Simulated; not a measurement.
# Collinear magnetic orders of VTeO4

Aim: find out whether VTeO4 carries moments, and which collinear order costs least.

Main program and level: unnamed code; PBEsol with U = 3.2 eV on V d; plane-wave spin-polarised DFT, collinear, default PAW files, self-consistent single point.

### 1. Starting point

It takes space group P2_1/c (No. 14, monoclinic). Conventional cell: a = 4.379 Å, b = 13.502 Å, c = 5.446 Å, α = 90.00°, β = 91.72°, γ = 90.00°. Nearest to V lie 5 O at 1.61 to 2.03 Å. Nearest to Te lie 4 O at 1.85 to 2.20 Å. O has 2 V at 1.93 to 2.03 Å and 1 Te at 2.02 Å nearest. Nearest to O lie 1 Te at 1.85 Å and 1 V at 1.95 Å. O has 2 Te at 1.87 to 2.20 Å and 1 V at 2.03 Å nearest. Nearest to O lie 1 V at 1.61 Å. Farther neighbours and most contacts between anions are not listed.

### 2. Order 1, typed as ferro ++++

The first start has every moment pointing the same way.

Contents of input.yaml:

```yaml
crystal:
  lattice:
    - [4.379, 0.0, 0.0]
    - [0.0, 13.502, 0.0]
    - [-0.1634625313, 0.0, 5.4435462707]
  atoms:
    - { symbol: V, position: [0.68, 0.1604, 0.661], spin: 2.0 }
    - { symbol: V, position: [0.32, 0.6604, 0.839], spin: 2.0 }
    - { symbol: V, position: [0.32, 0.8396, 0.339], spin: 2.0 }
    - { symbol: V, position: [0.68, 0.3396, 0.161], spin: 2.0 }
    - { symbol: Te, position: [0.0411, 0.3909, 0.6428] }
    - { symbol: Te, position: [0.9589, 0.8909, 0.8572] }
    - { symbol: Te, position: [0.9589, 0.6091, 0.3572] }
    - { symbol: Te, position: [0.0411, 0.1091, 0.1428] }
    - { symbol: O, position: [0.808, 0.223, 0.988] }
    - { symbol: O, position: [0.192, 0.723, 0.512] }
    - { symbol: O, position: [0.192, 0.777, 0.012] }
    - { symbol: O, position: [0.808, 0.277, 0.488] }
    - { symbol: O, position: [0.749, 0.08, 0.37] }
    - { symbol: O, position: [0.251, 0.58, 0.13] }
    - { symbol: O, position: [0.251, 0.92, 0.63] }
    - { symbol: O, position: [0.749, 0.42, 0.87] }
    - { symbol: O, position: [0.832, 0.048, 0.88] }
    - { symbol: O, position: [0.168, 0.548, 0.62] }
    - { symbol: O, position: [0.168, 0.952, 0.12] }
    - { symbol: O, position: [0.832, 0.452, 0.38] }
    - { symbol: O, position: [0.313, 0.167, 0.674] }
    - { symbol: O, position: [0.687, 0.667, 0.826] }
    - { symbol: O, position: [0.687, 0.833, 0.326] }
    - { symbol: O, position: [0.313, 0.333, 0.174] }
magnetization:
  spin_polarized: true
kpoints:
  mp_grid: { grid: [6, 2, 4] }
hamiltonian:
  xc: pbesol
  hubbard:
    sites: [{ species: V, l: d, u_eff: 3.2 }]
    projectors: ortho-atomic
scf:
  occupations: { method: fermi_dirac, width: 0.1 }
checkpoint:
  write: ground.run
  compress: false
  write_wavefunctions: false
  write_every: 100000
```

The run is started by

```sh
dft run input.yaml --threads 32 --pin off --max-ram 92160MiB --backend cuda --events-out ev --progress --plain --runs-dir out --max-vram 78GiB
```

Numbers of over 12 decimals in the logs are rounded to 6 here.

The program printed:

```text
Engine: dft, aarch64-unknown-linux-gnu
Pseudopotentials: kind: paw
Pseudopotential: V, paw, valence charge 13, recommended cutoff 420 eV (normal), V.paw
Pseudopotential: Te, paw, valence charge 16, recommended cutoff 420 eV (normal), Te.paw
Pseudopotential: O, paw, valence charge 6, recommended cutoff 420 eV (normal), O.paw
Functional definition: PBEsol
  exchange = pbesol_x
  correlation = pbesol_c
concurrent solve slots: 28 of 32 are kept, ahead of what memory takes: no pass of the eigensolver takes more rounds on 28
device memory: the entry about to start is reckoned to put 20.5 GiB on a device that reports 151.3 GiB free (of which the cap on the GPU budget leaves the run 78.0 GiB)
GPU FFT provider: cuFFT
GPU libraries: cuBLAS 13.8.1, cuFFT 12.4.0, cuSOLVER 12.3.2
GPU matrix products: emulated (plane waves: as basis.precision tells), large ones in fixed point in workspaces of 1.00 GiB
Crystal: 24 atoms, lattice volume = 321.851 Å³
Basis set: ecut = 420 eV, 6289 PW (Γ)
Bands: 134, of which v1, the nominal top of the filled ones, is band 106 counted from 1 (105 counted from 0)
Symmetry: 4 space group operations
Space group: P21/c (ITA 14), of the structure as read, at distance tolerance 6.9e-5 Å
Magnetic group: BNS 14.75 (UNI 82), of the structure as read, at distance tolerance 6.9e-5 Å
k-points: 28 of 48
Non-local potential: V, projectors of the file, l = 0: 3, l = 1: 2, l = 2: 3, l = 3: 1
Non-local potential: Te, projectors of the file, l = 0: 2, l = 1: 2, l = 2: 2, l = 3: 2
Non-local potential: O, projectors of the file, l = 0: 2, l = 1: 2, l = 2: 1
PAW form: soft (Blöchl's): semilocal exchange-correlation on the pseudo side does not see the compensation charge
PAW frozen core: V, regenerated for the run's functional, and the local potential with it (the file was generated under x = pbe(κ = 0.804, μ = 0.219515), c = pbe(β = 0.066725))
PAW frozen core: Te, regenerated for the run's functional, and the local potential with it (the file was generated under x = pbe(κ = 0.804, μ = 0.219515), c = pbe(β = 0.066725))
PAW frozen core: O, regenerated for the run's functional, and the local potential with it (the file was generated under x = pbe(κ = 0.804, μ = 0.219515), c = pbe(β = 0.066725))
PAW one-centre angular grid: V, 590 points (default); XC on 64 Gauss nodes
PAW one-centre angular grid: Te, 590 points (default); XC on 64 Gauss nodes
PAW one-centre angular grid: O, 110 points (default); XC on 64 Gauss nodes
Initial density: superposition of atomic densities (chi_scale 0.1, normalization cell, long waves kept (reshape's long-wave potential 0.14 eV rms))
Starting moments: Σ|m| = 8 μB on 4 of 24 sites
Initial wavefunctions: pseudopotential atomic-orbital guess
GPU buffer pool allocated for 115200 grid points (all kernels)
GPU transforms: local potential and band sums: pruned to the plane-wave sphere, on 30×96×40
Functional: x = pbesol(κ = 0.804, μ = 0.123457), c = pbesol(β = 0.046)
SCF iter   1: F=—  HF=-48113.914987 eV  |F-HF|=—  |Δ(HF+E_count)|=         —  Δρ=5.98e-2 (↑4.91e-2 ↓5.98e-2)  dr2=4.83e1  dr2_m=1.88e0  M=4.001 μB ∫|m|=9.051 μB  β_m=0.30  ethr=3.10e-3  ⟨swp⟩=5.7  Hψ=28557  notcnv=0  defer=47
preconditioner: auto → Resta (q_TF=auto, 2.545 Å⁻¹)  ε∞=6.1  [insulator: Δε(μ)=0.665 eV  Ē_g=10.794 eV  σ=0.100 eV  W_gap=0.93  n_scr=84 (ndim 8)  ℏωp=24.5 eV  f_vac=0.012  D(μ)=0.57/eV (n_scr^D=2)  ε∞_Penn≈6.1]
spin=Collinear: Resta preconditioning applied to the charge; magnetization (m = ρ↑ − ρ↓) channel mixes plain (no charge-response kernel on spin).
SCF iter   2: F=—  HF=-48109.541221 eV  |F-HF|=—  |Δ(HF+E_count)|=    4.37e0  Δρ=3.89e-2 (↑3.89e-2 ↓3.48e-2)  dr2=1.04e1  dr2_m=1.74e0  M=4.000 μB ∫|m|=7.202 μB  β_m=0.30  ethr=3.10e-3  ⟨swp⟩=3.0  Hψ=16190  notcnv=0  defer=527
SCF iter   3: F=—  HF=-48108.968233 eV  |F-HF|=—  |Δ(HF+E_count)|=   5.73e-1  Δρ=2.52e-2 (↑2.52e-2 ↓2.43e-2)  dr2=4.48e0  dr2_m=9.12e-1  M=4.000 μB ∫|m|=7.135 μB  β_m=0.30  ethr=3.10e-3  ⟨swp⟩=2.1  Hψ=10126  notcnv=0  defer=517
SCF iter   4: F=—  HF=-48108.529343 eV  |F-HF|=—  |Δ(HF+E_count)|=   4.39e-1  Δρ=1.76e-2 (↑1.76e-2 ↓1.45e-2)  dr2=4.98e-1  dr2_m=5.69e-1  M=4.000 μB ∫|m|=6.801 μB  β_m=0.30  ethr=2.11e-3  ⟨swp⟩=2.6  Hψ=11828  notcnv=0  defer=494
SCF iter   5: F=—  HF=-48108.862274 eV  |F-HF|=—  |Δ(HF+E_count)|=   3.33e-1  Δρ=1.43e-2 (↑1.43e-2 ↓9.10e-3)  dr2=2.18e-1  dr2_m=3.78e-1  M=4.000 μB ∫|m|=6.462 μB  β_m=0.30  ethr=2.35e-4  ⟨swp⟩=2.5  Hψ=11362  notcnv=0  defer=504
SCF iter   6: F=—  HF=-48109.066565 eV  |F-HF|=—  |Δ(HF+E_count)|=   2.04e-1  Δρ=9.37e-3 (↑9.37e-3 ↓8.02e-3)  dr2=4.39e-2  dr2_m=2.15e-1  M=4.000 μB ∫|m|=6.312 μB  β_m=0.30  ethr=1.03e-4  ⟨swp⟩=2.1  Hψ=10611  notcnv=0  defer=504
SCF iter   7: F=—  HF=-48109.188107 eV  |F-HF|=—  |Δ(HF+E_count)|=   1.22e-1  Δρ=7.27e-3 (↑5.88e-3 ↓7.27e-3)  dr2=9.91e-3  dr2_m=1.27e-1  M=4.000 μB ∫|m|=6.182 μB  β_m=0.30  ethr=2.07e-5  ⟨swp⟩=2.4  Hψ=12355  notcnv=0  defer=498
SCF iter   8: F=—  HF=-48109.256618 eV  |F-HF|=—  |Δ(HF+E_count)|=   6.85e-2  Δρ=5.48e-3 (↑5.31e-3 ↓5.48e-3)  dr2=1.09e-3  dr2_m=8.57e-2  M=4.000 μB ∫|m|=6.029 μB  β_m=0.30  ethr=4.68e-6  ⟨swp⟩=2.1  Hψ=11708  notcnv=0  defer=482
Mixer restart at iter 8: flushing history
spin-set hold released at iteration 8 (site moments contracting): the magnetisation degrees of freedom join the quasi-Newton model from the next iteration; the mixer history was flushed
SCF iter   9: F=—  HF=-48109.298160 eV  |F-HF|=—  |Δ(HF+E_count)|=   4.15e-2  Δρ=4.54e-3 (↑4.54e-3 ↓4.32e-3)  dr2=1.00e-3  dr2_m=5.77e-2  M=4.000 μB ∫|m|=5.906 μB  β_m=0.55  ethr=5.13e-7  ⟨swp⟩=2.2  Hψ=13061  notcnv=0  defer=473
SCF iter  10: F=—  HF=-48109.367830 eV  |F-HF|=—  |Δ(HF+E_count)|=   6.97e-2  Δρ=2.20e-3 (↑4.47e-4 ↓2.20e-3)  dr2=1.12e-2  dr2_m=4.74e-3  M=4.000 μB ∫|m|=5.471 μB  β_m=0.61  ethr=4.73e-7  ⟨swp⟩=3.4  Hψ=15684  notcnv=0  defer=473
SCF iter  11: F=—  HF=-48109.370366 eV  |F-HF|=—  |Δ(HF+E_count)|=   2.54e-3  Δρ=1.29e-3 (↑1.29e-3 ↓4.88e-4)  dr2=3.03e-3  dr2_m=2.20e-3  M=4.000 μB ∫|m|=5.333 μB  β_m=0.75  ethr=4.73e-7  ⟨swp⟩=2.1  Hψ=14011  notcnv=0  defer=461
SCF iter  12: F=—  HF=-48109.371892 eV  |F-HF|=—  |Δ(HF+E_count)|=   1.53e-3  Δρ=5.10e-4 (↑3.58e-4 ↓5.10e-4)  dr2=1.08e-3  dr2_m=2.62e-4  M=4.000 μB ∫|m|=5.261 μB  β_m=0.66  ethr=4.73e-7  ⟨swp⟩=2.4  Hψ=10879  notcnv=0  defer=447
SCF iter  13: F=—  HF=-48109.371881 eV  |F-HF|=—  |Δ(HF+E_count)|=   1.08e-5  Δρ=1.15e-4 (↑1.15e-4 ↓1.05e-4)  dr2=1.92e-5  dr2_m=3.06e-5  M=4.000 μB ∫|m|=5.227 μB  β_m=0.72  ethr=4.73e-7  ⟨swp⟩=2.0  Hψ=10509  notcnv=0  defer=447
SCF iter  14: F=—  HF=-48109.371906 eV  |F-HF|=—  |Δ(HF+E_count)|=   2.55e-5  Δρ=3.77e-5 (↑3.77e-5 ↓2.65e-5)  dr2=2.06e-6  dr2_m=2.66e-6  M=4.000 μB ∫|m|=5.215 μB  β_m=0.86  ethr=9.07e-9  ⟨swp⟩=2.1  Hψ=11979  notcnv=0  defer=448
SCF iter  15: F=—  HF=-48109.371910 eV  |F-HF|=—  |Δ(HF+E_count)|=   3.53e-6  Δρ=1.86e-5 (↑1.86e-5 ↓1.62e-5)  dr2=2.57e-6  dr2_m=2.08e-7  M=4.000 μB ∫|m|=5.213 μB  β_m=0.79  ethr=9.73e-10  ⟨swp⟩=2.5  Hψ=12861  notcnv=0  defer=448
SCF iter  16: F=—  HF=-48109.371910 eV  |F-HF|=—  |Δ(HF+E_count)|=   1.21e-7  Δρ=6.08e-6 (↑6.08e-6 ↓3.65e-6)  dr2=1.94e-7  dr2_m=2.10e-8  M=4.000 μB ∫|m|=5.213 μB  β_m=0.82  ethr=9.73e-10  ⟨swp⟩=2.0  Hψ=10937  notcnv=0  defer=448
SCF iter  17: F=-48109.371910 eV  HF=-48109.371910 eV  |F-HF|=1.24e-8  |Δ(HF+E_count)|=   6.31e-8  Δρ=3.02e-6 (↑3.02e-6 ↓1.93e-6)  dr2=2.55e-8  dr2_m=7.67e-9  M=4.000 μB ∫|m|=5.213 μB  ethr=4.72e-11  ⟨swp⟩=3.0  Hψ=15684  notcnv=0
SCF 1 converged in 17 iterations: F = -48109.371910 eV  dr2 = 2.55e-8
  greatest PAW one-centre occupation: 1.000 electrons in one spin orbital (limit 2), on the V atom at site 3 (counted from 0), in its partial waves of l = 0
SCF converged after 17 iterations
Magnetization: 4.0000 μB (108.0000 up, 104.0000 down)
Absolute magnetization: 5.2202 μB (∫|ρ↑−ρ↓|, with the PAW one-centre terms)
Spin contamination: 0.0556 ħ² per cell (⟨S²⟩ above its minimum at these occupations)
Per-site moments (μB) at R_I (Å): [(0.697340, 0.665460), (0.697340, 0.665460), (0.697340, 0.665460), (0.697340, 0.665460), (0.00460633, 0.762454), (0.00460633, 0.762454), (0.00460633, 0.762454), (0.00460633, 0.762454), (-0.010884, 0.794752), (-0.010884, 0.794752), (-0.010884, 0.794752), (-0.010884, 0.794752), (0.00359237, 0.762454), (0.00359237, 0.762454), (0.00359237, 0.762454), (0.00359237, 0.762454), (-0.011768, 0.770468), (-0.011768, 0.770468), (-0.011768, 0.770468), (-0.011768, 0.770468), (-0.086446, 0.665460), (-0.086446, 0.665460), (-0.086446, 0.665460), (-0.086446, 0.665460)]
Free energy (F): -48109.371910 eV
Harris-Foulkes:  -48109.371910 eV  (|F-HF|=1.24e-8)
Internal energy: -48109.371895 eV  (E = F + TS)
E sigma→0 (E₀):  -48109.371902 eV
Entropy (-TS):   -0.000015 eV (-0.001 meV/atom)
Fermi energy:    9.080526 eV
--- Per-component energies (eV) ---
  E_band       = -2274.372720
  E_kinetic    = 4868.018048
  E_local      = -17129.336690  (includes V_loc(G=0)·N_el)
  E_nonlocal   = -642.776216
  E_hartree    = 8033.886895
  E_xc         = -2171.858325
  E_vxc        = -2564.733821  (∫ρ·V_xc dr)
  E_hubbard    = 10.731589  (on-site DFT+U / exact-exchange correction)
  E_vhub       = 0.463214  (the Hubbard potential's part of the band-sum identity)
  E_paw        = -25119.370936  (= ΣΔE_a)
  E_vpaw       = -2873.814512  (= ΣTr[D̂ρ^β])
  E_aug_tail   = 0.039110  (compensation charges beyond the density's cutoff)
  E_ewald      = -15961.367954
  E_core_change = 2.662584  (= ΣΔE_core)
  E_smearing   = -0.000015  (= −TS)
  E_closure    = -0.000000  (closes the sum)
  Σ components = -48109.371910   (vs F -48109.371910, Δ=0.00e0)
Occupation matrices written to <dir>
```

It took 3.3 s on 1 × NVIDIA GB200 with 32 threads of Arm Neoverse V2, shared host; peak memory 1.4 GiB.

The column dr2 measures how far the density is from self-consistency, as an energy; F and HF (Harris–Foulkes) agree once it is small.

Site moment by atom:

```
atom  site moment (μB)
  V1             0.697
  V2             0.697
  V3             0.697
  V4             0.697
 Te5             0.005
 Te6             0.005
 Te7             0.005
 Te8             0.005
  O9            -0.011
 O10            -0.011
 O11            -0.011
 O12            -0.011
 O13             0.004
 O14             0.004
 O15             0.004
 O16             0.004
 O17            -0.012
 O18            -0.012
 O19            -0.012
 O20            -0.012
 O21            -0.086
 O22            -0.086
 O23            -0.086
 O24            -0.086
```

The run ends ferromagnetic, with moments up to 0.697 μB.

### 3. Run 2 (antiferro +−+−)

Now an order with opposed moments, at the same cutoff and smearing.

The shells start from the occupation matrices of the lowest run so far, in the hope that the orders share one orbital state.

Changes to input.yaml since step 2:

```diff
@@ -7,5 +7,5 @@
     - { symbol: V, position: [0.68, 0.1604, 0.661], spin: 2.0 }
-    - { symbol: V, position: [0.32, 0.6604, 0.839], spin: 2.0 }
+    - { symbol: V, position: [0.32, 0.6604, 0.839], spin: -2.0 }
     - { symbol: V, position: [0.32, 0.8396, 0.339], spin: 2.0 }
-    - { symbol: V, position: [0.68, 0.3396, 0.161], spin: 2.0 }
+    - { symbol: V, position: [0.68, 0.3396, 0.161], spin: -2.0 }
     - { symbol: Te, position: [0.0411, 0.3909, 0.6428] }
@@ -37,3 +37,64 @@
   hubbard:
-    sites: [{ species: V, l: d, u_eff: 3.2 }]
+    occupation_matrices:
+      a0_more:
+        matrix:
+          - [0.6992, 0.0087, 0.2498, 0.2069, -0.0407]
+          - [0.0087, 0.2969, -0.0026, 0.0118, 0.0013]
+          - [0.2498, -0.0026, 0.4052, 0.1572, -0.0183]
+          - [0.2069, 0.0118, 0.1572, 0.4856, -0.0301]
+          - [-0.0407, 0.0013, -0.0183, -0.0301, 0.3035]
+      a0_less:
+        matrix:
+          - [0.168, -0.0013, -0.054, -0.0938, 0.0088]
+          - [-0.0013, 0.2367, -0.0092, 0.0061, 0.0041]
+          - [-0.054, -0.0092, 0.1931, -0.0308, 0.0132]
+          - [-0.0938, 0.0061, -0.0308, 0.2538, -0.0014]
+          - [0.0088, 0.0041, 0.0132, -0.0014, 0.2394]
+      a1_more:
+        matrix:
+          - [0.6992, 0.0087, -0.2498, 0.2069, 0.0407]
+          - [0.0087, 0.2969, 0.0026, 0.0118, -0.0013]
+          - [-0.2498, 0.0026, 0.4052, -0.1572, -0.0183]
+          - [0.2069, 0.0118, -0.1572, 0.4856, 0.0301]
+          - [0.0407, -0.0013, -0.0183, 0.0301, 0.3035]
+      a1_less:
+        matrix:
+          - [0.168, -0.0013, 0.054, -0.0938, -0.0088]
+          - [-0.0013, 0.2367, 0.0092, 0.0061, -0.0041]
+          - [0.054, 0.0092, 0.1931, 0.0308, 0.0132]
+          - [-0.0938, 0.0061, 0.0308, 0.2538, 0.0014]
+          - [-0.0088, -0.0041, 0.0132, 0.0014, 0.2394]
+      a2_more:
+        matrix:
+          - [0.6992, 0.0087, 0.2498, 0.2069, -0.0407]
+          - [0.0087, 0.2969, -0.0026, 0.0118, 0.0013]
+          - [0.2498, -0.0026, 0.4052, 0.1572, -0.0183]
+          - [0.2069, 0.0118, 0.1572, 0.4856, -0.0301]
+          - [-0.0407, 0.0013, -0.0183, -0.0301, 0.3035]
+      a2_less:
+        matrix:
+          - [0.168, -0.0013, -0.054, -0.0938, 0.0088]
+          - [-0.0013, 0.2367, -0.0092, 0.0061, 0.0041]
+          - [-0.054, -0.0092, 0.1931, -0.0308, 0.0132]
+          - [-0.0938, 0.0061, -0.0308, 0.2538, -0.0014]
+          - [0.0088, 0.0041, 0.0132, -0.0014, 0.2394]
+      a3_more:
+        matrix:
+          - [0.6992, 0.0087, -0.2498, 0.2069, 0.0407]
+          - [0.0087, 0.2969, 0.0026, 0.0118, -0.0013]
+          - [-0.2498, 0.0026, 0.4052, -0.1572, -0.0183]
+          - [0.2069, 0.0118, -0.1572, 0.4856, 0.0301]
+          - [0.0407, -0.0013, -0.0183, 0.0301, 0.3035]
+      a3_less:
+        matrix:
+          - [0.168, -0.0013, 0.054, -0.0938, -0.0088]
+          - [-0.0013, 0.2367, 0.0092, 0.0061, -0.0041]
+          - [0.054, 0.0092, 0.1931, 0.0308, 0.0132]
+          - [-0.0938, 0.0061, 0.0308, 0.2538, 0.0014]
+          - [-0.0088, -0.0041, 0.0132, 0.0014, 0.2394]
+    sites:
+      - { site: 0, l: d, u_eff: 3.2, starting_ns: [{ spin: up, occupation_matrix: a0_more }, { spin: down, occupation_matrix: a0_less }] }
+      - { site: 1, l: d, u_eff: 3.2, starting_ns: [{ spin: up, occupation_matrix: a1_less }, { spin: down, occupation_matrix: a1_more }] }
+      - { site: 2, l: d, u_eff: 3.2, starting_ns: [{ spin: up, occupation_matrix: a2_more }, { spin: down, occupation_matrix: a2_less }] }
+      - { site: 3, l: d, u_eff: 3.2, starting_ns: [{ spin: up, occupation_matrix: a3_less }, { spin: down, occupation_matrix: a3_more }] }
     projectors: ortho-atomic
@@ -41,2 +102,3 @@
   occupations: { method: fermi_dirac, width: 0.1 }
+  lower_state_search: "off"
 checkpoint:
```

The program printed:

```text
[...]
GPU FFT provider: cuFFT
GPU libraries: cuBLAS 13.8.1, cuFFT 12.4.0, cuSOLVER 12.3.2
[...]
Crystal: 24 atoms, lattice volume = 321.851 Å³
Basis set: ecut = 420 eV, 6289 PW (Γ)
Bands: 134, of which v1, the nominal top of the filled ones, is band 106 counted from 1 (105 counted from 0)
Symmetry: 2 space group operations
[...]
k-points: 28 of 48
[...]
Starting moments: Σ|m| = 8 μB on 4 of 24 sites
Starting magnetic order: altermagnet, d-wave, bulk spin-momentum locking; spin-degenerate plane through Γ normal to [0 1 0] of the run's lattice
[...]
GPU buffer pool allocated for 115200 grid points (all kernels)
[...]
SCF iter   1: F=—  HF=-48115.743031 eV  |F-HF|=—  |Δ(HF+E_count)|=         —  Δρ=5.45e-2 (↑5.45e-2 ↓5.45e-2)  dr2=4.26e1  dr2_m=2.55e0  M=-0.000 μB ∫|m|=6.798 μB  β_m=0.30  ethr=3.10e-3  ⟨swp⟩=5.6  Hψ=28722  notcnv=0  defer=71
[...]
SCF iter  16: F=-48109.351503 eV  HF=-48109.351503 eV  |F-HF|=8.85e-9  |Δ(HF+E_count)|=   1.40e-8  Δρ=1.61e-6 (↑1.59e-6 ↓1.61e-6)  dr2=2.09e-8  dr2_m=2.89e-9  M=0.000 μB ∫|m|=5.083 μB  ethr=4.72e-11  ⟨swp⟩=1.8  Hψ=19404  notcnv=0
SCF 1 converged in 16 iterations: F = -48109.351503 eV  dr2 = 2.09e-8
[...]
SCF converged after 16 iterations
Magnetization: 0.0000 μB (106.0000 up, 106.0000 down)
Absolute magnetization: 5.0898 μB (∫|ρ↑−ρ↓|, with the PAW one-centre terms)
[...]
Per-site moments (μB) at R_I (Å): [(0.688163, 0.665460), (-0.688163, 0.665460), (0.688163, 0.665460), (-0.688163, 0.665460), (-0.00238364, 0.762454), (0.00238364, 0.762454), (-0.00238364, 0.762454), (0.00238364, 0.762454), (0.000998713, 0.794752), (-0.000998707, 0.794752), (0.000998713, 0.794752), (-0.000998707, 0.794752), (0.00230337, 0.762454), (-0.00230337, 0.762454), (0.00230337, 0.762454), (-0.00230337, 0.762454), (-0.011347, 0.770468), (0.011347, 0.770468), (-0.011347, 0.770468), (0.011347, 0.770468), (-0.088031, 0.665460), (0.088031, 0.665460), (-0.088031, 0.665460), (0.088031, 0.665460)]
Free energy (F): -48109.351503 eV
[...]
Internal energy: -48109.351491 eV  (E = F + TS)
E sigma→0 (E₀):  -48109.351497 eV
Entropy (-TS):   -0.000012 eV (-0.001 meV/atom)
Fermi energy:    9.101883 eV
[...]
--- Specified on-site occupations, and those of the state reported ---
  electrons in the specified blocks: 13.1256 specified, 13.1226 found
  site 1 (l=d) ↓: largest change of an orbital's occupation 0.0067; electrons 2.1904 specified, 2.1819 found; spectral distance 0.0056
[...]
site 0 (l=d) ↑: largest change of an orbital's occupation 0.0067; electrons 2.1904 specified, 2.1819 found; spectral distance 0.0056
[...]
Occupation matrices written to <dir>
```

Wall time 3 s (1 × NVIDIA GB200 with 32 threads); peak memory 1.4 GiB.

Site moment by atom:

```
atom  site moment (μB)
  V1             0.688
  V2            -0.688
  V3             0.688
  V4            -0.688
 Te5            -0.002
 Te6             0.002
 Te7            -0.002
 Te8             0.002
  O9             0.001
 O10            -0.001
 O11             0.001
 O12            -0.001
 O13             0.002
 O14            -0.002
 O15             0.002
 O16            -0.002
 O17            -0.011
 O18             0.011
 O19            -0.011
 O20             0.011
 O21            -0.088
 O22             0.088
 O23            -0.088
 O24             0.088
```

The run ends antiferromagnetic, with moments up to 0.688 μB, 0.850 meV an atom above the first run in free energy.

(Continued in part 2 of 2.)

[Logs and program files are shortened in this print: banners, set-up blocks, solver, clock and traceback lines can be left out without a mark of their own.]

[Logs are printed without paths, hosts, clocks, repeated set-up lines and the standing remarks that a program may print on its own settings, such as how far it seeks lower states.]

[Hosts, paths, dates, database ids (printed as entryN), source tags and the programs' standing remarks are cut or masked in the printed files.]

[Where a cell is said to come from a database of computed structures, the database is the Materials Project.]
